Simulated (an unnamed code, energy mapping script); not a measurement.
# FeBiO3 monolayer: J from the energies of magnetic orders, part 2 of 2

Aim: the exchange couplings of FeBiO3 monolayer from the energies of a few collinear orders, and the ordering temperature that they give.

LDA with U = 0.9 eV on Fe d, ortho-atomic projectors; plane waves, U on orthogonalised atomic orbitals unless named otherwise, collinear spin, no spin–orbit coupling.

So far. Step 8 (Run 5 (parallel; cell C, 15 atoms)): The run ends ferromagnetic. For each magnetic atom its energy differs from the parallel run of the first cell by -1.98 meV, an error that one common reference would have brought in. Step 9 (Order 6: uncompensated ++−, cell C of 15 atoms): The run ends ferrimagnetic, 32.21 meV a magnetic atom below the parallel order of its cell (energies taken at zero occupation width, not the printed F).

### 10. Run 7 (parallel; cell D, 15 atoms)

This run holds the same structure in another cell (a 3.751 → 5.305 Å, γ 90.0 → 45.0°).

input.yaml

```yaml
crystal:
  lattice:
    - [3.751415, 3.751415, 0.0]
    - [0.0, 11.254245, 0.0]
    - [0.0, 0.0, 18.940944]
  atoms:
    - { symbol: Fe, position: [0.0, 0.0, 0.506095], spin: 4.0 }
    - { symbol: Fe, position: [0.0, 0.333333333, 0.506095], spin: 4.0 }
    - { symbol: Fe, position: [0.0, 0.666666667, 0.506095], spin: 4.0 }
    - { symbol: Bi, position: [0.5, 0.0, 0.395968] }
    - { symbol: Bi, position: [0.5, 0.333333333, 0.395968] }
    - { symbol: Bi, position: [0.5, 0.666666667, 0.395968] }
    - { symbol: O, position: [0.0, 0.0, 0.604032] }
    - { symbol: O, position: [0.0, 0.333333333, 0.604032] }
    - { symbol: O, position: [0.0, 0.666666667, 0.604032] }
    - { symbol: O, position: [0.5, 0.833333333, 0.468545] }
    - { symbol: O, position: [0.5, 0.166666667, 0.468545] }
    - { symbol: O, position: [0.5, 0.5, 0.468545] }
    - { symbol: O, position: [0.0, 0.166666667, 0.468545] }
    - { symbol: O, position: [0.0, 0.5, 0.468545] }
    - { symbol: O, position: [0.0, 0.833333333, 0.468545] }
magnetization:
  spin_polarized: true
kpoints:
  mp_grid: { grid: [12, 8, 1] }
hamiltonian:
  xc: lda
  hubbard:
    sites:
      - { species: Fe, l: d, u_eff: 0.9 }
      - { site: 0, l: d, u_eff: 0.9, starting_ns: [{ spin: up, occupation_matrix: fe1_major }, { spin: down, occupation_matrix: fe1_minor }] }
      - { site: 1, l: d, u_eff: 0.9, starting_ns: [{ spin: up, occupation_matrix: fe1_major }, { spin: down, occupation_matrix: fe1_minor }] }
      - { site: 2, l: d, u_eff: 0.9, starting_ns: [{ spin: up, occupation_matrix: fe1_major }, { spin: down, occupation_matrix: fe1_minor }] }
    projectors: ortho-atomic
    occupation_matrices:
      fe1_major:
        matrix:
          - [0.911, 0.0, 0.0, 0.0, 0.0]
          - [0.0, 0.962, 0.0, 0.0, 0.0]
          - [0.0, 0.0, 0.962, 0.0, 0.0]
          - [0.0, 0.0, 0.0, 0.89, 0.0]
          - [0.0, 0.0, 0.0, 0.0, 0.992]
      fe1_minor:
        matrix:
          - [0.383, 0.0, 0.0, 0.0, 0.0]
          - [0.0, 0.427, 0.0, 0.0, 0.0]
          - [0.0, 0.0, 0.427, 0.0, 0.0]
          - [0.0, 0.0, 0.0, 0.279, 0.0]
          - [0.0, 0.0, 0.0, 0.0, 0.078]
scf:
  occupations: { method: fermi_dirac, width: 0.05 }
output:
  eigenvalues: true
```

Started as:

```bash
dft run input.yaml --threads 4 --pin off --max-ram 8192MiB --backend cpu --events-out ev --progress --plain --runs-dir out
```

Wall time 7.2 min (4 threads of Arm Neoverse V2, shared host); peak memory 4.5 GiB.

The run ends ferromagnetic. For each magnetic atom its energy differs from the parallel run of the first cell by -2.55 meV, an error that one common reference would have brought in.

### 11. Order 8: uncompensated ++−, cell D of 15 atoms

This order reverses 2.67 of the 4 neighbours at 3.75 Å and 1.33 of the 4 neighbours at 5.30 Å, counted for an average magnetic atom.

Changes to input.yaml since step 10:

```diff
@@ -8,3 +8,3 @@
     - { symbol: Fe, position: [0.0, 0.333333333, 0.506095], spin: 4.0 }
-    - { symbol: Fe, position: [0.0, 0.666666667, 0.506095], spin: 4.0 }
+    - { symbol: Fe, position: [0.0, 0.666666667, 0.506095], spin: -4.0 }
     - { symbol: Bi, position: [0.5, 0.0, 0.395968] }
@@ -32,3 +32,3 @@
       - { site: 1, l: d, u_eff: 0.9, starting_ns: [{ spin: up, occupation_matrix: fe1_major }, { spin: down, occupation_matrix: fe1_minor }] }
-      - { site: 2, l: d, u_eff: 0.9, starting_ns: [{ spin: up, occupation_matrix: fe1_major }, { spin: down, occupation_matrix: fe1_minor }] }
+      - { site: 2, l: d, u_eff: 0.9, starting_ns: [{ spin: up, occupation_matrix: fe1_minor }, { spin: down, occupation_matrix: fe1_major }] }
     projectors: ortho-atomic
```

The job ended after 8.7 min (4 threads; peak memory 4.6 GiB).

The run ends ferrimagnetic, 46.29 meV a magnetic atom below the parallel order of its cell (energies taken at zero occupation width, not the printed F).

### 12. The fit

Each energy difference is a sum of couplings weighted by the pairs that the order reverses. A few near shells are fitted to the differences by least squares. Energies are those extrapolated to zero occupation width, not the free energies F.

The orders that converged (zero: parallel moments in the same cell):

```
                      order  atoms  energy (meV a magnetic atom)  moments (μB)  moments kept as typed  opposed neighbours at 3.75, 5.30 Å
         parallel in cell A     10                          0.00          2.87                    yes                                0, 0
   compensated +− in cell A     10                        -32.53          2.89                    yes                                2, 4
         parallel in cell B     10                          0.00          2.88                    yes                                0, 0
   compensated +− in cell B     10                        -53.28          2.87                    yes                                4, 0
         parallel in cell C     15                          0.00          2.88                    yes                                0, 0
uncompensated ++− in cell C     15                        -32.21  2.86 to 2.90                    yes                          1.33, 2.67
         parallel in cell D     15                          0.00          2.88                    yes                                0, 0
uncompensated ++− in cell D     15                        -46.29  2.84 to 2.87                    yes                          2.67, 1.33
```

The Heisenberg fit (each pair counts twice, positive J is ferromagnetic):

```csv
pair,distance (Å),neighbours,J (meV)
Fe–Fe,3.75,4,-7.00
Fe–Fe,5.30,4,-1.33
```

Adding the shell at 7.50 Å gives -6.5, -1.0 and -2.0 meV.

Limits of this fit: it misses the energies by up to 6.4 meV, so no temperature is drawn.

### 13. Outcome

```yaml
lowest_order_tried: compensated +− in cell B
largest_fitted_value_fe_fe_at_3p75_a: -7.00 meV
```

In words: Of the orders tried, FeBiO3 monolayer prefers the order “compensated +− in cell B” under LDA+U (0.9 eV), with 4 of 4 neighbours at 3.75 Å and 0 of 4 neighbours at 5.30 Å opposed. The largest fitted coupling is the Fe–Fe pair at 3.75 Å, antiferromagnetic at -7.0 meV, across a ligand at about 138°. The orders also reverse pairs at 7.50 Å, which are not fitted, so the fitted values hold their part too. With 4 differences for 2 couplings the fit misses by 6.4 meV at most, which is not small: farther shells, terms beyond the Heisenberg form or the mesh can cause that. In the fitted orders moments change by up to 1.2 % against the parallel run of the same cell, so their size stays put. Every order is gapless on its mesh at this level. In a metal exchange reaches farther, and a short model of fixed moments is less apt; where the compound is in fact an insulator, these couplings come from a wrongly metallic state.

[Logs and program files are shortened in this print: banners, set-up blocks, solver, clock and traceback lines can be left out without a mark of their own.]

[Logs are printed without paths, hosts, clocks, repeated set-up lines and the standing remarks that a program may print on its own settings, such as how far it seeks lower states.]

[Hosts, paths, dates, database ids (printed as entryN), source tags and the programs' standing remarks are cut or masked in the printed files.]

[Where a cell is said to come from a database of computed structures, the database is the Materials Project.]
